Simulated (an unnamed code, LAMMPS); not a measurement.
**What do other settings change for liquid Zn38Se23S15 at 2640 K (76 atoms)?**

Density of this cell: 4.69 g/cm³. The cell holds 76 atoms: 38 Zn, 23 Se and 15 S. Cell: a = 11.922 Å, b = 11.922 Å, c = 11.922 Å, α = 90.0°, β = 90.0°, γ = 90.0°. 76 atoms (38 Zn, 23 Se, 15 S) placed at random at 4.69 g/cm³, melted at 2640 K for 10 ps at fixed volume with the Stillinger-Weber II-VI potential (Zhou et al., Phys. Rev. B 88, 085309 (2013)). Snapshot at the end of a hold of 5 ps at 2640 K and fixed volume.

Geometry: as built.

Reference run: Kohn-Sham DFT, PBE, PAW (set soft_2), plane waves (unnamed code), cutoff 420 eV, Γ point, fermi-dirac smearing of 0.05 eV.

* r.m.s. force component: 0.8198 eV/Å
* pressure: -1.099 GPa
* spacing of highest filled and lowest empty level: 0.0827 eV
* SCF cycles: 12
* time: 52 s on 4 threads of Arm Neoverse V1, shared host

Variants, in no order:
A. support functions low
B. cutoff 600 eV
C. k-mesh 2×2×2

Q: Order the variants from the smallest to the largest r.m.s. change of the forces.

B, A, C.

```csv
variant,"Δ force, r.m.s. (meV/Å)",share of r.m.s. force (%)
B. cutoff 600 eV,0.442,0.0539
A. support functions low,0.806,0.0983
C. k-mesh 2×2×2,96.9,11.8
```

[Logs are printed without paths, hosts, clocks, repeated set-up lines and the standing remarks that a program may print on its own settings, such as how far it seeks lower states.]

[Hosts, paths, dates, database ids (printed as entryN), source tags and the programs' standing remarks are cut or masked in the printed files.]
